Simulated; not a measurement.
## Zr3N4 (R-3m): band gap by G0W0 on LDA

Wanted: the gap of Zr3N4 (R-3m) with a many-body correction, and the time that it takes.

Calculated with an electronic-structure code; LDA, then G0W0 on it, plane waves, PAW.

## (1) The starting structure

Symmetry: R-3m, No. 166, trigonal system. The conventional cell has a = 3.435 Å, b = 3.435 Å, c = 25.352 Å, α = 90.00°, β = 90.00°, γ = 120.00°. Nearest to Zr lie 7 N at 2.05 to 2.60 Å. Zr has 6 N at 2.29 Å nearest. Nearest to N lie 6 Zr at 2.29 to 2.60 Å. N has 4 Zr at 2.05 to 2.28 Å nearest. Farther neighbours and most contacts between anions are not listed.

The cell and positions are those that the Materials Project relaxed with its own functionals (PBE, PBE+U or r2SCAN), kept fixed.

The logs state that the PAW files were generated under PBE.

## (2) Bands along the symmetry lines

Levels along a band path and on the mesh show where this functional puts the band edges.

This step: DFT, LDA, plane waves, PAW; PAW set soft_1.

File input.yaml:

```yaml
crystal:
  lattice:
    - [1.7177219876, 0.9917272519, 8.4506936434]
    - [-1.7177219876, 0.9917272519, 8.4506936434]
    - [0.0, -1.9834545038, 8.4506936434]
  atoms:
    - { symbol: Zr, position: [0.22195289, 0.22195289, 0.22195289] }
    - { symbol: Zr, position: [0.77804711, 0.77804711, 0.77804711] }
    - { symbol: Zr, position: [0.0, 0.0, 0.0] }
    - { symbol: "N", position: [0.62178125, 0.62178125, 0.62178125] }
    - { symbol: "N", position: [0.86793999, 0.86793999, 0.86793999] }
    - { symbol: "N", position: [0.13206001, 0.13206001, 0.13206001] }
    - { symbol: "N", position: [0.37821875, 0.37821875, 0.37821875] }
kpoints:
  mp_grid: { grid: [8, 8, 8] }
  band_path:
    path:
      - [[0.0, 0.0, 0.0], [0.5, 0.5, 0.5], [0.82415194, 0.17584806, 0.5]]
      - [[0.5, -0.17584806, 0.17584806], [0.5, 0.0, 0.0], [0.0, 0.0, 0.0], [0.33792403, -0.33792403, 0.0]]
      - [[0.66207597, 0.0, 0.33792403], [0.5, 0.0, 0.5], [0.0, 0.0, 0.0]]
    npoints: 10
hamiltonian:
  xc: lda
  pseudopotentials: { kind: paw, paw: { folder: soft_1 }, xc_functional: pbe }
scf:
  occupations: { method: fermi_dirac, width: 0.02 }
  n_extra_bands: 6
output:
  eigenvalues: true
  write_density: true
  write_potential: true
  elf: true
  volumetric_format: npy
```

Command:

```
$ dft run input.yaml --threads 4 --pin off --max-ram 138240MiB --backend cuda --events-out ev --progress --plain --runs-dir out --devices 1 --max-vram 26GiB
```

Numbers of over 12 decimals in the logs are rounded to 6 here.

The program printed:

```text
basis.fft_grid_basis auto: the FFT boxes are laid along the combinations [[1, -1, 0], [0, 1, 0], [0, -1, 1]] of the cell's own vectors, 3.435, 8.680 and 3.435 Å long. The dense box has 24×60×24 points. Along the cell's own vectors, as sized, it would have 60×60×60, 6.25 times as many. Of the 12 symmetry operations that the crystal satisfies within crystal.symmetry.tolerance (time reversal apart; of a slab, those that [...]
scf.n_extra_bands = 6 over 28 filled bands (N_el = 56.0): the run solves 34 bands
GPUs: using 1 of 1 available (devices: 1).
Engine: dft, x86_64-unknown-linux-gnu
Pseudopotentials: kind: paw
Pseudopotential: Zr, paw, valence charge 12, recommended cutoff 420 eV (normal), soft_1/Zr.paw
Pseudopotential: N, paw, valence charge 5, recommended cutoff 420 eV (normal), soft_1/N.paw
Functional definition: SPW92
  exchange = slater_x
  correlation = pw_c
device memory: the entry about to start is reckoned to put 3.6 GiB on a device that reports 30.1 GiB free (of which the cap on the GPU budget leaves the run 26.0 GiB)
GPU FFT provider: cuFFT
GPU libraries: cuBLAS 13.8.2, cuFFT 12.4.0, cuSOLVER 12.3.4
Crystal: 7 atoms, lattice volume = 86.375 Å³
Basis set: ecut = 420 eV, 1709 PW (Γ), FFT grids on a1−a2, a2, −a2+a3
Bands: 34, of which v1, the nominal top of the filled ones, is band 28 counted from 1 (27 counted from 0)
Symmetry: 12 space group operations
Space group: R-3m (ITA 166), of the structure as read, at distance tolerance 4.4e-5 Å
k-points: 65 of 512
Non-local potential: Zr, projectors of the file, l = 0: 3, l = 1: 2, l = 2: 2, l = 3: 1
Non-local potential: N, projectors of the file, l = 0: 2, l = 1: 2, l = 2: 1
PAW form: soft (Blöchl's): semilocal exchange-correlation on the pseudo side does not see the compensation charge
PAW frozen core: Zr, regenerated for the run's functional, and the local potential with it (the file was generated under x = pbe(κ = 0.804, μ = 0.219515), c = pbe(β = 0.066725))
PAW frozen core: N, regenerated for the run's functional, and the local potential with it (the file was generated under x = pbe(κ = 0.804, μ = 0.219515), c = pbe(β = 0.066725))
PAW one-centre angular grid: Zr, 590 points (default); XC on 64 Gauss nodes
PAW one-centre angular grid: N, 110 points (default); XC on 64 Gauss nodes
Initial density: superposition of atomic densities (chi_scale 0.1, normalization cell, long waves kept (reshape's long-wave potential 0.20 eV rms))
Initial wavefunctions: pseudopotential atomic-orbital guess
GPU buffer pool allocated for 34560 grid points (all kernels)
GPU transforms: local potential and band sums: pruned to the plane-wave sphere, on 24×60×24
Functional: x = slater, c = lda
SCF iter   1: F=—  HF=-13741.538144 eV  |F-HF|=—  |Δ(HF+E_count)|=         —  Δρ=8.40e-2  dr2=7.69e0  ethr=3.10e-3  ⟨swp⟩=5.8  Hψ=8819  notcnv=0
preconditioner: auto → Resta (q_TF=auto, 2.538 Å⁻¹)  ε∞=3.9  [insulator: Δε(μ)=2.112 eV  Ē_g=16.490 eV  σ=0.020 eV  W_gap=1.00  n_scr=30 (ndim 8)  ℏωp=28.3 eV  f_vac=0.000  D(μ)=0.00/eV (n_scr^D=0)  ε∞_Penn≈3.9]
SCF iter   2: F=—  HF=-13739.863504 eV  |F-HF|=—  |Δ(HF+E_count)|=    1.67e0  Δρ=4.13e-2  dr2=9.20e-1  ethr=3.10e-3  ⟨swp⟩=2.9  Hψ=4245  notcnv=0  defer=109
SCF iter   3: F=—  HF=-13739.689999 eV  |F-HF|=—  |Δ(HF+E_count)|=   1.74e-1  Δρ=1.91e-2  dr2=2.39e-1  ethr=1.64e-3  ⟨swp⟩=2.9  Hψ=3834  notcnv=0  defer=22
SCF iter   4: F=—  HF=-13739.638962 eV  |F-HF|=—  |Δ(HF+E_count)|=   5.10e-2  Δρ=6.25e-3  dr2=3.20e-2  ethr=4.27e-4  ⟨swp⟩=2.1  Hψ=2557  notcnv=0  defer=22
SCF iter   5: F=—  HF=-13739.632551 eV  |F-HF|=—  |Δ(HF+E_count)|=   6.41e-3  Δρ=1.04e-3  dr2=1.18e-3  ethr=5.72e-5  ⟨swp⟩=2.2  Hψ=3321  notcnv=0  defer=22
SCF iter   6: F=—  HF=-13739.632499 eV  |F-HF|=—  |Δ(HF+E_count)|=   5.19e-5  Δρ=4.93e-4  dr2=2.42e-4  ethr=2.11e-6  ⟨swp⟩=2.2  Hψ=3509  notcnv=0  defer=22
SCF iter   7: F=—  HF=-13739.632509 eV  |F-HF|=—  |Δ(HF+E_count)|=   9.58e-6  Δρ=2.11e-4  dr2=4.57e-5  ethr=4.32e-7  ⟨swp⟩=2.0  Hψ=3225  notcnv=0  defer=22
SCF iter   8: F=—  HF=-13739.632556 eV  |F-HF|=—  |Δ(HF+E_count)|=   4.74e-5  Δρ=4.58e-5  dr2=1.92e-6  ethr=8.17e-8  ⟨swp⟩=2.0  Hψ=3083  notcnv=0  defer=22
SCF iter   9: F=-13739.632556 eV  HF=-13739.632556 eV  |F-HF|=1.90e-8  |Δ(HF+E_count)|=   1.14e-7  Δρ=8.50e-6  dr2=6.90e-8  ethr=1.79e-10  ⟨swp⟩=4.7  Hψ=7776  notcnv=0
SCF 1 converged in 9 iterations: F = -13739.632556 eV  dr2 = 6.90e-8
  greatest PAW one-centre occupation: 0.994 electrons in one spin orbital (limit 2), on the Zr atom at site 1 (counted from 0), in its partial waves of l = 0
device memory: the entry about to start is reckoned to put 3.1 GiB on a device that reports 54.8 GiB free (of which the cap on the GPU budget leaves the run 26.0 GiB)
NSCF: frozen V_eff on 73 k-points, pencils in batches of 32, up to order 152
SCF converged after 9 iterations
Free energy (F): -13739.632556 eV
Harris-Foulkes:  -13739.632556 eV  (|F-HF|=1.90e-8)
Internal energy: -13739.632556 eV  (E = F + TS)
E sigma→0 (E₀):  -13739.632556 eV
Fermi energy:    14.456902 eV
--- Per-component energies (eV) ---
  E_band       = -177.329480
  E_kinetic    = 1461.905528
  E_local      = -2231.289803  (includes V_loc(G=0)·N_el)
  E_nonlocal   = 375.778510
  E_hartree    = 720.457793
  E_xc         = -699.171030
  E_vxc        = -851.231643  (∫ρ·V_xc dr)
  E_paw        = -9049.062401  (= ΣΔE_a)
  E_vpaw       = -373.410656  (= ΣTr[D̂ρ^β])
  E_aug_tail   = 0.003404  (compensation charges beyond the density's cutoff)
  E_ewald      = -4319.685935
  E_core_change = 1.431377  (= ΣΔE_core)
  E_smearing   = -0.000000  (= −TS)
  E_closure    = -0.000000  (closes the sum)
  Σ components = -13739.632556   (vs F -13739.632556, Δ=0.00e0)
--- Band table (eV; the first three rows and the last of 65) ---
  k-point 0: bands = [... 24 lower, 11.3016, 12.8157, 12.8157, 13.9586, 15.0587, 15.0587, 15.6978, 16.9021, ... 2 higher]
  k-point 1: bands = [... 24 lower, 11.8994, 12.0297, 12.4678, 13.5341, 15.2988, 15.6157, 15.9934, 16.5922, ... 2 higher]
  k-point 2: bands = [... 24 lower, 11.2617, 12.0972, 12.4555, 12.8974, 15.1484, 16.1996, 16.6653, 16.8030, ... 2 higher]
  k-point 64: bands = [... 24 lower, 12.3794, 12.8813, 12.8813, 13.2462, 15.3030, 15.3030, 15.9316, 16.2917, ... 2 higher]
```

Run time: 9.7 s. Hardware: 1 × NVIDIA H100 80GB HBM3 (shared by 3 runs) with 4 threads of AMD EPYC 7R13 (Zen 3), shared host; peak memory 0.93 GiB; 4.3 s of CPU time.

Reading the cycles: dr2 is the Hartree energy of the density residual (eV), the measure of convergence; HF is the Harris–Foulkes estimate of the energy, which meets the free energy F at convergence.

This step gave:

* filled bands: 28
* gap: 1.038 eV
* valence top at: Γ
* conduction bottom at: F
* least direct gap: 1.100 eV

Over mesh and path the gap is 1.038 eV, from k = Γ to k = (0.500, 0.000, 0.500). The least direct gap found is 1.100 eV, at k = Γ.

The electronic bands at the labelled points (eV, zero at the top of the highest nominally filled band):

```tsv
point	band 25	band 26	band 27	band 28	band 29	band 30	band 31	band 32
Γ	-2.66	-1.14	-1.14	0.00	1.10	1.10	1.74	2.94
halfway	-2.12	-1.11	-1.11	-0.29	1.21	1.21	1.85	2.63
T	-1.58	-1.08	-1.08	-0.71	1.34	1.34	1.97	2.33
halfway	-2.63	-2.33	-1.28	-1.05	1.92	2.08	2.83	2.97
H2	-2.57	-2.12	-1.65	-1.20	1.37	1.78	2.00	3.22
jump to H0	-2.57	-2.12	-1.65	-1.20	1.37	1.78	2.00	3.22
halfway	-2.35	-2.01	-1.28	-1.27	1.52	1.94	2.65	3.03
L	-2.10	-1.94	-1.48	-1.18	1.23	2.94	3.04	3.23
halfway	-2.70	-1.86	-1.50	-1.06	1.19	2.24	2.71	2.84
Γ	-2.66	-1.14	-1.14	0.00	1.10	1.10	1.74	2.94
halfway	-2.68	-2.43	-1.56	-1.23	1.77	2.05	2.55	3.27
S0	-2.52	-2.15	-1.62	-1.20	1.36	1.83	1.94	3.24
jump to S2	-2.52	-2.15	-1.62	-1.20	1.36	1.83	1.94	3.24
halfway	-2.51	-1.78	-1.46	-1.30	1.38	2.33	2.57	3.09
F	-2.05	-1.54	-1.39	-1.16	1.04	3.13	3.21	3.32
halfway	-2.92	-1.95	-1.53	-1.20	1.33	2.53	2.75	2.76
Γ	-2.66	-1.14	-1.14	0.00	1.10	1.10	1.74	2.94
```

ELF in the ac plane of the conventional cell at fractional y = 0.000, with atoms of Zr and N within 0.2 Å of it. It is the smooth field of the valence electrons, not physical close to the nuclei.

Ten even steps from '_' (0.05) to '@' (0.75), each cell a mean:
```
**##**==::--++++==----++####
........::==++++++--::......
##%%%%++::..::--::..--**%%%%
**%%@@##==..______::++%%@@##
##**++::::==**##**--::--++**
**%%@@**::..----::..--##@@##
::::..::--++****++==--::..::
::::......::------::......::
##%%@@##==::......::++%%@@%%
##%%@@##++::____..--**%%@@%%
::..........::::::..........
______..::::----::::....____
______..::::------::::..____
--::........::::........::--
**%%@@%%**::..__..==##@@@@##
%%%%%%++--........::==**%%%%
........::----==--::::......
----::::--==++++++--::::----
**%%@@**::::====--::==%%@@##
##**==::..--****++::..--++**
**%%@@%%==..__....::**@@@@##
######==....::--::..::++####
........--++******==::......
**##%%++::::====--::--**%%##
```
Columns run along a (3.4 Å), rows up along c (25.4 Å), edges of the conventional cell, whose origin can differ from the input's. Atoms in or near the plane, at fractional coordinates: Zr at (0.00, 0.22), Zr at (0.00, 0.78), Zr at (0.00, 0.00), N at (0.00, 0.62), N at (0.00, 0.87), N at (0.00, 0.13), N at (0.00, 0.38).

Electrostatic potential energy in the ac plane of the conventional cell at fractional y = 0.000, with atoms of Zr and N within 0.2 Å of it. With pseudopotentials it is smooth inside the atoms' cores, unlike the true potential.

Ten even steps from '_' (-43 eV) to '@' (16 eV), each cell a mean:
```
::::==**%%@@@@@@@@@@##++--::
@@@@@@@@@@@@@@@@@@@@@@@@@@@@
++**%%@@%%%%######%%@@%%##**
--==##@@@@@@@@@@@@@@@@%%**==
====++##%%@@@@@@@@@@%%**++==
____::==##@@@@@@@@%%**--..__
%%%%%%@@@@@@@@@@@@@@@@@@%%%%
@@@@@@@@@@%%%%##%%%%@@@@@@@@
==++##@@@@%%%%%%%%%%@@%%**++
==++##@@@@@@@@@@@@@@@@@@##++
@@@@@@@@%%%%######%%@@@@@@@@
@@@@@@@@@@@@@@@@@@@@@@@@@@@@
@@@@@@@@@@@@%%%%@@@@@@@@@@@@
@@@@@@@@@@%%####%%%%@@@@@@@@
--==##@@@@@@@@@@@@@@@@%%++--
**##%%@@@@%%%%##%%%%@@@@##**
@@@@@@@@@@%%%%%%%%%%@@@@@@@@
####%%%%@@@@@@@@@@@@@@%%####
____..==##@@@@@@@@%%**--____
++++##%%@@@@@@@@@@@@@@##**++
::--**%%@@@@%%%%@@@@@@%%++--
####%%@@@@%%######%%@@@@%%##
@@@@@@@@@@@@@@@@@@@@@@@@@@@@
....::++%%@@@@@@@@%%##==::..
```
Columns run along a (3.4 Å; values clipped at the 3rd and 97th percentile), rows up along c (25.4 Å), edges of the conventional cell, whose origin can differ from the input's. Atoms in or near the plane, at fractional coordinates: Zr at (0.00, 0.22), Zr at (0.00, 0.78), Zr at (0.00, 0.00), N at (0.00, 0.62), N at (0.00, 0.87), N at (0.00, 0.13), N at (0.00, 0.38).

[end of part 1 of 2]

[Paths, hosts, dates, memory and timing lines, banners, echoed tables and standing remarks are left out of the program output.]

[Logs are printed without paths, hosts, clocks, repeated set-up lines and the standing remarks that a program may print on its own settings, such as how far it seeks lower states.]

[Runs of the session that timed out or met a known fault of the program may be left out.]

[Cells called generated may have been cut or substituted from an entry of the Crystallography Open Database or the Materials Project.]

[Hosts, paths, dates, database ids (printed as entryN), source tags and the programs' standing remarks are cut or masked in the printed files.]

[Where an RPA ε∞ is given, it is that of the G0W0 mesh and is not shown converged in it. Names of k-points follow the symmetry that the program found, which can be lower than the space group named. Band edges on a path are those of the sampled points; other points can move an edge, and change direct to indirect where valleys lie close.]

[Hybrid gaps are those of their k-mesh and are not shown converged in it.]
